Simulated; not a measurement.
**Bands by layer and vacuum level of monolayer Tl4O3**

Wanted: the bands by layer, the work function or ionisation potential, and valence spectra of monolayer Tl4O3. Spin–orbit coupling is left out of the bands unless a step names it.

Main program and level: unnamed code; DFT, PBEsol, plane-wave PAW, default files, scalar-relativistic.

### Step 1. The structure

It takes space group P2_1/m (No. 11, monoclinic). The conventional cell has a = 7.747 Å, b = 3.503 Å, c = 11.065 Å, α = 90.00°, β = 109.25°, γ = 90.00°. Nearest to Tl lie 3 O at 2.51 to 2.68 Å. Nearest to Tl lie 3 O at 2.52 to 2.59 Å. Nearest to Tl lie 3 O at 2.41 to 2.77 Å. Tl has 6 O at 2.23 to 2.38 Å nearest. Nearest to O lie 6 Tl at 2.29 to 2.77 Å. O has 5 Tl at 2.23 to 2.52 Å nearest. Farther neighbours and most contacts between anions are not listed.

### Step 2. The crystal that the slab is cut from

The crystal itself, as given and without relaxation, is the reference for what the surface changes.

Contents of input.yaml:

```yaml
crystal:
  lattice:
    - [7.7467147515, 0.0, 0.0]
    - [0.0, 3.5029154, 0.0]
    - [-3.6479472908, 0.0, 10.4463310167]
  atoms:
    - { symbol: Tl, position: [0.23114252, 0.75, 0.13487556] }
    - { symbol: Tl, position: [0.76885748, 0.25, 0.86512444] }
    - { symbol: Tl, position: [0.69629399, 0.75, 0.15400703] }
    - { symbol: Tl, position: [0.30370601, 0.25, 0.84599297] }
    - { symbol: Tl, position: [0.92226456, 0.75, 0.62788002] }
    - { symbol: Tl, position: [0.07773544, 0.25, 0.37211998] }
    - { symbol: Tl, position: [0.57156481, 0.25, 0.39175396] }
    - { symbol: Tl, position: [0.42843519, 0.75, 0.60824604] }
    - { symbol: O, position: [0.36285375, 0.75, 0.39110445] }
    - { symbol: O, position: [0.63714625, 0.25, 0.60889555] }
    - { symbol: O, position: [0.52327479, 0.75, 0.82166753] }
    - { symbol: O, position: [0.47672521, 0.25, 0.17833247] }
    - { symbol: O, position: [0.76825631, 0.75, 0.40013159] }
    - { symbol: O, position: [0.23174369, 0.25, 0.59986841] }
kpoints:
  mp_grid: { grid: [4, 6, 4] }
scf:
  occupations: { method: fermi_dirac, width: 0.02 }
  n_extra_bands: 4
hamiltonian:
  xc: pbesol
  pseudopotentials: { kind: paw }
output:
  forces: true
  stress: true
```

The run is started by

```sh
> dft run input.yaml --threads 4 --pin off --max-ram 14336MiB --backend cpu --events-out ev --progress --plain --runs-dir out
```

Numbers of over 12 decimals in the logs are rounded to 6 here.

Log:

```text
scf.n_extra_bands = 4 over 70 filled bands (N_el = 140.0): the run solves 74 bands
Engine: dft, aarch64-unknown-linux-gnu
Pseudopotentials: kind: paw
Pseudopotential: Tl, paw, valence charge 13, recommended cutoff 420 eV (normal), Tl.paw
Pseudopotential: O, paw, valence charge 6, recommended cutoff 420 eV (normal), O.paw
Functional definition: PBEsol
  exchange = pbesol_x
  correlation = pbesol_c
Crystal: 14 atoms, lattice volume = 283.473 Å³
Basis set: ecut = 420 eV, 5545 PW (Γ), exchange–correlation on 108×48×150 points (8 copies of the dense FFT grid, shifted against one another)
Bands: 74, of which v1, the nominal top of the filled ones, is band 70 counted from 1 (69 counted from 0)
Symmetry: 4 space group operations
Space group: P21/m (ITA 11), of the structure as read, at distance tolerance 6.6e-5 Å
k-points: 40 of 96
Non-local potential: Tl, projectors of the file, l = 0: 2, l = 1: 2, l = 2: 2, l = 3: 1
Non-local potential: O, projectors of the file, l = 0: 2, l = 1: 2, l = 2: 1
PAW form: soft (Blöchl's): semilocal exchange-correlation on the pseudo side does not see the compensation charge
PAW frozen core: Tl, regenerated for the run's functional, and the local potential with it (the file was generated under x = pbe(κ = 0.804, μ = 0.219515), c = pbe(β = 0.066725))
PAW frozen core: O, regenerated for the run's functional, and the local potential with it (the file was generated under x = pbe(κ = 0.804, μ = 0.219515), c = pbe(β = 0.066725))
PAW one-centre angular grid: Tl, 590 points (default); XC on 64 Gauss nodes
PAW one-centre angular grid: O, 110 points (default); XC on 64 Gauss nodes
Initial density: superposition of atomic densities (neutral atoms: chi_scale 0, normalization atom), corrected by the library's trained network
Initial wavefunctions: pseudopotential atomic-orbital guess
Functional: x = pbesol(κ = 0.804, μ = 0.123457), c = pbesol(β = 0.046)
SCF iter   1: F=—  HF=-93724.130713 eV  |F-HF|=—  |Δ(HF+E_count)|=         —  Δρ=1.50e-2  dr2=7.14e-1  ethr=1.77e-3  ⟨swp⟩=6.0  Hψ=10626  notcnv=0
preconditioner: auto → Resta (q_TF=auto, 2.426 Å⁻¹)  ε∞=7.3  [insulator: Δε(μ)=0.831 eV  Ē_g=10.433 eV  σ=0.020 eV  W_gap=1.00  n_scr=66 (ndim 8)  ℏωp=26.1 eV  f_vac=0.025  D(μ)=0.00/eV (n_scr^D=0)  ε∞_Penn≈7.3]
SCF iter   2: F=—  HF=-93724.015728 eV  |F-HF|=—  |Δ(HF+E_count)|=   1.15e-1  Δρ=5.85e-3  dr2=7.41e-2  ethr=5.10e-4  ⟨swp⟩=2.0  Hψ=6680  notcnv=0
SCF iter   3: F=—  HF=-93724.000956 eV  |F-HF|=—  |Δ(HF+E_count)|=   1.48e-2  Δρ=1.24e-3  dr2=7.13e-3  ethr=5.29e-5  ⟨swp⟩=2.2  Hψ=5894  notcnv=0
SCF iter   4: F=—  HF=-93724.000515 eV  |F-HF|=—  |Δ(HF+E_count)|=   4.41e-4  Δρ=1.11e-3  dr2=4.68e-3  ethr=5.09e-6  ⟨swp⟩=3.0  Hψ=5914  notcnv=0
SCF iter   5: F=—  HF=-93723.999973 eV  |F-HF|=—  |Δ(HF+E_count)|=   5.42e-4  Δρ=2.84e-4  dr2=4.87e-4  ethr=3.34e-6  ⟨swp⟩=2.0  Hψ=3704  notcnv=0
SCF iter   6: F=—  HF=-93724.000000 eV  |F-HF|=—  |Δ(HF+E_count)|=   2.70e-5  Δρ=1.27e-4  dr2=6.77e-5  ethr=3.48e-7  ⟨swp⟩=2.0  Hψ=3881  notcnv=0
SCF iter   7: F=—  HF=-93723.999821 eV  |F-HF|=—  |Δ(HF+E_count)|=   1.79e-4  Δρ=1.37e-4  dr2=5.33e-5  ethr=4.84e-8  ⟨swp⟩=2.0  Hψ=5760  notcnv=0
SCF iter   8: F=—  HF=-93723.999816 eV  |F-HF|=—  |Δ(HF+E_count)|=   5.82e-6  Δρ=2.06e-5  dr2=2.64e-6  ethr=3.80e-8  ⟨swp⟩=2.0  Hψ=3746  notcnv=0
SCF iter   9: F=—  HF=-93723.999816 eV  |F-HF|=—  |Δ(HF+E_count)|=   7.63e-7  Δρ=7.11e-6  dr2=2.92e-7  ethr=1.89e-9  ⟨swp⟩=2.0  Hψ=3883  notcnv=0
SCF iter  10: F=-93723.999817 eV  HF=-93723.999817 eV  |F-HF|=2.55e-9  |Δ(HF+E_count)|=   1.12e-7  Δρ=1.53e-6  dr2=1.00e-8  ethr=7.14e-11  ⟨swp⟩=4.0  Hψ=9679  notcnv=0
SCF 1 converged in 10 iterations: F = -93723.999817 eV  dr2 = 1.00e-8
  greatest PAW one-centre occupation: 0.976 electrons in one spin orbital (limit 2), on the Tl atom at site 7 (counted from 0), in its partial waves of l = 2
SCF converged after 10 iterations
Free energy (F): -93723.999817 eV
Harris-Foulkes:  -93723.999817 eV  (|F-HF|=2.55e-9)
Internal energy: -93723.999817 eV  (E = F + TS)
E sigma→0 (E₀):  -93723.999817 eV
Fermi energy:    8.451487 eV
--- Per-component energies (eV) ---
  E_band       = -25.916175
  E_kinetic    = 3714.467000
  E_local      = -11055.420846  (includes V_loc(G=0)·N_el)
  E_nonlocal   = 2851.595021
  E_hartree    = 4286.451359
  E_xc         = -2257.672848
  E_vxc        = -1686.274967  (∫ρ·V_xc dr)
  E_paw        = -81066.404655  (= ΣΔE_a)
  E_vpaw       = -2423.198531  (= ΣTr[D̂ρ^β])
  E_aug_tail   = 0.014320  (compensation charges beyond the density's cutoff)
  E_ewald      = -10197.547016
  E_core_change = 0.517848  (= ΣΔE_core)
  E_smearing   = -0.000000  (= −TS)
  E_closure    = -0.000000  (closes the sum)
  Σ components = -93723.999817   (vs F -93723.999817, Δ=0.00e0)
--- Forces (eV/Å), atoms counted from 1 ---
  atom   1  Tl     0.06304304     0.00000000     0.04527868
  atom   2  Tl    -0.06304304    -0.00000000    -0.04527868
  atom   3  Tl    -0.03834517    -0.00000000     0.08156219
  atom   4  Tl     0.03834517     0.00000000    -0.08156219
  atom   5  Tl    -0.01732465    -0.00000000    -0.02043656
  atom   6  Tl     0.01732465     0.00000000     0.02043656
  atom   7  Tl    -0.00484515     0.00000000     0.02124867
  atom   8  Tl     0.00484515    -0.00000000    -0.02124867
  atom   9  O     -0.00289767     0.00000000    -0.01123270
  atom  10  O      0.00289767    -0.00000000     0.01123270
  atom  11  O     -0.00454151     0.00000000     0.03697894
  atom  12  O      0.00454151    -0.00000000    -0.03697894
  atom  13  O      0.00190673    -0.00000000    -0.01588110
  atom  14  O     -0.00190673     0.00000000     0.01588110
  max |Σ_I F_I| component: 6.07e-18 eV/Å
--- Stress (GPa, compression-positive) ---
       -1.287389       0.000000      -0.029859
        0.000000      -1.281577       0.000000
       -0.029859       0.000000      -1.155392
  P = ⅓ Tr σ = -1.2415 GPa (-12.415 kbar)
```

Run time: 15 s. Hardware: 4 threads of Arm Neoverse V2, shared host; peak memory 1.1 GiB.

Reading the cycles: dr2 is the Hartree energy of the density residual (eV), the measure of convergence; HF is the Harris–Foulkes estimate of the energy, which meets the free energy F at convergence.

Numbers from this step:

```yaml
free_energy: -93723.9998 eV
fermi_energy: 8.451 eV
gap_by_band_count: 0.9553 eV
symmetry_operations: 4
pressure: -1.241 GPa
```

The run ends at a pressure of -1.24 GPa, with forces up to 0.090 eV/Å.

### Step 3. Relaxing the atoms

System of this step: Tl4O3. The cell holds 14 atoms: 8 Tl and 6 O. Cell: a = 7.747 Å, b = 3.503 Å, c = 22.628 Å, α = 90.0°, β = 90.0°, γ = 90.0°. It derives from Tl4O3. How the cell was made: sheets cut from a layered crystal; 1 sheet. Regions: L1, 3 atoms (1 O and 2 Tl); L2, 4 atoms (2 O and 2 Tl); L3, 4 atoms (2 Tl and 2 O); rest, 3 atoms (1 O and 2 Tl). Vacuum lies along c.

The cut or typed positions aren't at rest, and spectra shift with geometry, so the relaxation comes first. A dispersion term is on.

Contents of input.yaml:

```yaml
crystal:
  lattice:
    - [7.746714752, 0.0, 0.0]
    - [0.0, 3.5029154, 0.0]
    - [0.0, 0.0, 22.6284215251]
  atoms:
    - { symbol: Tl, position: [0.361468224, 0.25, 0.66855841] }
    - { symbol: Tl, position: [0.905325811, 0.25, 0.659726435] }
    - { symbol: O, position: [0.136349502, 0.75, 0.648496681] }
    - { symbol: Tl, position: [0.626594293, 0.75, 0.55903536] }
    - { symbol: O, position: [0.350415817, 0.25, 0.550271247] }
    - { symbol: Tl, position: [0.142010613, 0.75, 0.549971403] }
    - { symbol: O, position: [0.94926416, 0.25, 0.546103899] }
    - { symbol: O, position: [0.579833347, 0.75, 0.453896101] }
    - { symbol: Tl, position: [0.387086893, 0.25, 0.450028597] }
    - { symbol: O, position: [0.178681689, 0.75, 0.449728753] }
    - { symbol: Tl, position: [0.902503214, 0.25, 0.44096464] }
    - { symbol: O, position: [0.392748005, 0.25, 0.351503319] }
    - { symbol: Tl, position: [0.623771696, 0.75, 0.340273565] }
    - { symbol: Tl, position: [0.167629283, 0.75, 0.33144159] }
kpoints:
  mp_grid: { grid: [4, 6, 1] }
scf:
  occupations: { method: fermi_dirac, width: 0.02 }
  n_extra_bands: 12
hamiltonian:
  xc: pbesol
  pseudopotentials: { kind: paw }
  dispersion: d3bj
output:
  forces: true
  write_potential: true
  volumetric_format: []
relax:
  f_tol: 0.03
  max_steps: 45
```

Log:

```text
[...]
Crystal: 14 atoms, lattice volume = 614.047 Å³
Basis set: ecut = 420 eV, 11989 PW (Γ), exchange–correlation on 108×48×320 points (8 copies of the dense FFT grid, shifted against one another)
Bands: 82, of which v1, the nominal top of the filled ones, is band 70 counted from 1 (69 counted from 0)
Symmetry: 4 space group operations
[...]
k-points: 12 of 24
[...]
SCF iter   1: F=—  HF=-93726.361379 eV  |F-HF|=—  |Δ(HF+E_count)|=         —  Δρ=1.03e-2  dr2=7.99e-1  ethr=1.77e-3  ⟨swp⟩=6.8  Hψ=3976  notcnv=0  defer=5
[...]
SCF iter   7: F=-93726.223842 eV  HF=-93726.223837 eV  |F-HF|=4.89e-6  |Δ(HF+E_count)|=   7.14e-6  Δρ=2.45e-5  dr2=4.41e-6  ethr=1.61e-8  ⟨swp⟩=10.9  Hψ=9119  notcnv=0
SCF 1 converged in 7 iterations: F = -93726.223842 eV  dr2 = 4.41e-6
[...]
relax step   1: F+E_penalty+E_count = -93726.22384218 eV  Δ(F+E_penalty+E_count) = +0.000e0 eV  max|allowed force component| = 2.828e-1 eV/Å  Δτ_max = 0.0000 Å  (7 SCF iters, dr2 threshold 2.25e-5 eV, accepted)
[...]
iter 1 solved again at ethr=1.42e-4 eV; its pass at ethr=3.10e-3 eV (dr2=1.99e-1 eV) is discarded
[...]
SCF iter   8: F=-93726.210535 eV  HF=-93726.210535 eV  |F-HF|=4.12e-7  |Δ(HF+E_count)|=   1.95e-6  Δρ=2.15e-5  dr2=2.86e-6  ethr=3.57e-9  ⟨swp⟩=9.4  Hψ=8505  notcnv=0
SCF 2 converged in 8 iterations: F = -93726.210535 eV  dr2 = 2.86e-6
relax step   2: F+E_penalty+E_count = -93726.21053508 eV  Δ(F+E_penalty+E_count) = +1.331e-2 eV  max|allowed force component| = 4.216e-1 eV/Å  Δτ_max = 0.1942 Å  (8 SCF iters, dr2 threshold 5.00e-6 eV, rejected (line search))
SCF iter   1: F=—  HF=-93726.291630 eV  |F-HF|=—  |Δ(HF+E_count)|=         —  Δρ=2.55e-3  dr2=6.02e-2  ethr=4.95e-4  ⟨swp⟩=4.2  Hψ=2573  notcnv=0  defer=60
[...]
SCF iter   9: F=-93726.274104 eV  HF=-93726.274104 eV  |F-HF|=4.24e-8  |Δ(HF+E_count)|=   1.45e-7  Δρ=2.78e-6  dr2=5.45e-8  ethr=7.14e-11  ⟨swp⟩=9.0  Hψ=7050  notcnv=0
SCF 3 converged in 9 iterations: F = -93726.274104 eV  dr2 = 5.45e-8
relax step   3: F+E_penalty+E_count = -93726.27410380 eV  Δ(F+E_penalty+E_count) = -5.026e-2 eV  max|allowed force component| = 8.930e-2 eV/Å  Δτ_max = 0.0952 Å  (9 SCF iters, accepted)
[...]
relax step   4: F+E_penalty+E_count = -93726.28068401 eV  Δ(F+E_penalty+E_count) = -6.580e-3 eV  max|allowed force component| = 1.038e-1 eV/Å  Δτ_max = 0.0464 Å  (9 SCF iters, accepted)
[...]
relax step   5: F+E_penalty+E_count = -93726.28282390 eV  Δ(F+E_penalty+E_count) = -2.140e-3 eV  max|allowed force component| = 2.874e-2 eV/Å  Δτ_max = 0.0092 Å  (6 SCF iters, dr2 threshold 1.07e-6 eV, accepted)
[...]
SCF iter   3: F=-93726.282824 eV  HF=-93726.282824 eV  |F-HF|=1.24e-8  |Δ(HF+E_count)|=   7.69e-8  Δρ=3.68e-6  dr2=7.78e-8  ethr=7.14e-11  ⟨swp⟩=7.6  Hψ=7098  notcnv=0
SCF 6 converged in 3 iterations: F = -93726.282824 eV  dr2 = 7.78e-8
relax step   6: F+E_penalty+E_count = -93726.28282437 eV  Δ(F+E_penalty+E_count) = -4.677e-7 eV  max|allowed force component| = 2.882e-2 eV/Å  Δτ_max = 0.0000 Å  (3 SCF iters, accepted)
NSCF: frozen V_eff on 12 k-points
the band table was solved once a step of the walk had ended and its energy, with any forces and stress, was formed, with the checks that follow a solve (4847 applications of the Hamiltonian). They found nothing against the state; the energy, forces and stress were not computed again (output.eigenvalues in the input reference)
SCF converged after 3 iterations
Free energy (F): -93726.282824 eV
[...]
Internal energy: -93726.282824 eV  (E = F + TS)
E sigma→0 (E₀):  -93726.282824 eV
Fermi energy:    1.640549 eV
[...]
--- Forces (eV/Å), atoms counted from 1 ---
  atom   1  Tl    -0.00081917    -0.00000000    -0.00275907
  atom   2  Tl     0.02192045     0.00000000     0.00916848
  atom   3  O     -0.01421385     0.00000000     0.00736203
  atom   4  Tl     0.00921433    -0.00000000     0.00189385
  atom   5  O      0.00790837    -0.00000000    -0.00431111
  atom   6  Tl     0.00910036    -0.00000000    -0.01351321
  atom   7  O     -0.02882170     0.00000000     0.00750769
  atom   8  O      0.02882170    -0.00000000    -0.00750769
  atom   9  Tl    -0.00910036     0.00000000     0.01351321
  atom  10  O     -0.00790837     0.00000000     0.00431111
  atom  11  Tl    -0.00921433     0.00000000    -0.00189385
  atom  12  O      0.01421385    -0.00000000    -0.00736203
  atom  13  Tl    -0.02192045    -0.00000000    -0.00916848
  atom  14  Tl     0.00081917     0.00000000     0.00275907
  max |Σ_I F_I| component: 1.08e-18 eV/Å
--- Band table (eV; the first three rows and the last of 12) ---
  k-point 0: bands = [... 66 lower, 0.2555, 0.6651, 0.7006, 0.9303, 2.1581, 3.1323, 3.5129, 3.5510, ... 8 higher]
  k-point 1: bands = [... 66 lower, 0.2837, 0.6824, 0.7228, 0.8101, 2.8574, 3.6254, 3.8219, 3.9641, ... 8 higher]
  k-point 2: bands = [... 66 lower, 0.2180, 0.4457, 0.5590, 0.7194, 3.1424, 3.6562, 3.9912, 4.0553, ... 8 higher]
  k-point 11: bands = [... 66 lower, 0.2995, 0.2995, 1.1091, 1.1091, 3.1573, 3.1573, 3.5154, 3.5154, ... 8 higher]
--- Relaxed structure (6 steps of the walk, 5 accepted, 0 SCFs on fresh bases) ---
  F+E_penalty+E_count = -93726.28282437 eV   max|allowed force component| = 2.882e-2 eV/Å
  atoms:
    - { symbol: Tl, position: [0.357458, 0.250000, 0.663105] }
    - { symbol: Tl, position: [0.900776, 0.250000, 0.655487] }
    - { symbol: O, position: [0.134266, 0.750000, 0.645220] }
    - { symbol: Tl, position: [0.629205, 0.750000, 0.559559] }
    - { symbol: O, position: [0.348913, 0.250000, 0.549950] }
    - { symbol: Tl, position: [0.138342, 0.750000, 0.548044] }
    - { symbol: O, position: [0.944636, 0.250000, 0.544313] }
    - { symbol: O, position: [0.584461, 0.750000, 0.455687] }
    - { symbol: Tl, position: [0.390756, 0.250000, 0.451956] }
    - { symbol: O, position: [0.180184, 0.750000, 0.450050] }
    - { symbol: Tl, position: [0.899892, 0.250000, 0.440441] }
    - { symbol: O, position: [0.394831, 0.250000, 0.354780] }
    - { symbol: Tl, position: [0.628321, 0.750000, 0.344513] }
    - { symbol: Tl, position: [0.171640, 0.750000, 0.336895] }
```

It took 62 s on 4 threads; peak memory 1.5 GiB.

Step by step:

| step | energy less that of the first step (eV) | largest force component (eV/Å) |
| --- | --- | --- |
| 1 | 0.0000 | 0.2828 |
| 2 | 0.0133 | 0.4216 |
| 3 | -0.0503 | 0.0893 |
| 4 | -0.0568 | 0.1038 |
| 5 | -0.0590 | 0.0287 |
| 6 | -0.0590 | 0.0288 |

Relaxation step 2 was tried and not accepted.

The run keeps the 4 symmetry operations that it works with, so distortions that break them were not tested.

The atoms that moved most (Å):

| atom | dx | dy | dz | length |
| --- | --- | --- | --- | --- |
| Tl1 | -0.031 | 0.000 | -0.123 | 0.127 |
| Tl14 | 0.031 | 0.000 | 0.123 | 0.127 |
| Tl2 | -0.035 | 0.000 | -0.096 | 0.102 |
| Tl13 | 0.035 | 0.000 | 0.096 | 0.102 |
| O3 | -0.016 | 0.000 | -0.074 | 0.076 |
| O12 | 0.016 | 0.000 | 0.074 | 0.076 |
| O7 | -0.036 | 0.000 | -0.041 | 0.054 |
| O8 | 0.036 | 0.000 | 0.041 | 0.054 |

A gap read on the k-mesh alone can miss the band edges.

This step gave:

- free energy: -93726.2828 eV
- Fermi energy: 1.641 eV
- gap on the k-mesh: 1.049 eV
- ionisation potential, upper face: 4.721 eV
- upper vacuum level less the lowest empty level (Kohn–Sham affinity): 3.672 eV
- ionisation potential, lower face: 4.721 eV

The relaxation ends 4.2 meV an atom lower, with a largest force component of 0.029 eV/Å.

(Part 1 of 4 ends here.)

[Logs are printed without paths, hosts, clocks, repeated set-up lines and the standing remarks that a program may print on its own settings, such as how far it seeks lower states.]

[Hosts, paths, dates, database ids (printed as entryN), source tags and the programs' standing remarks are cut or masked in the printed files.]

[Maps of the electrostatic potential energy from the program leave out the sawtooth potential of an applied field or a dipole correction, so their vacuum need not be flat; work functions include it.]
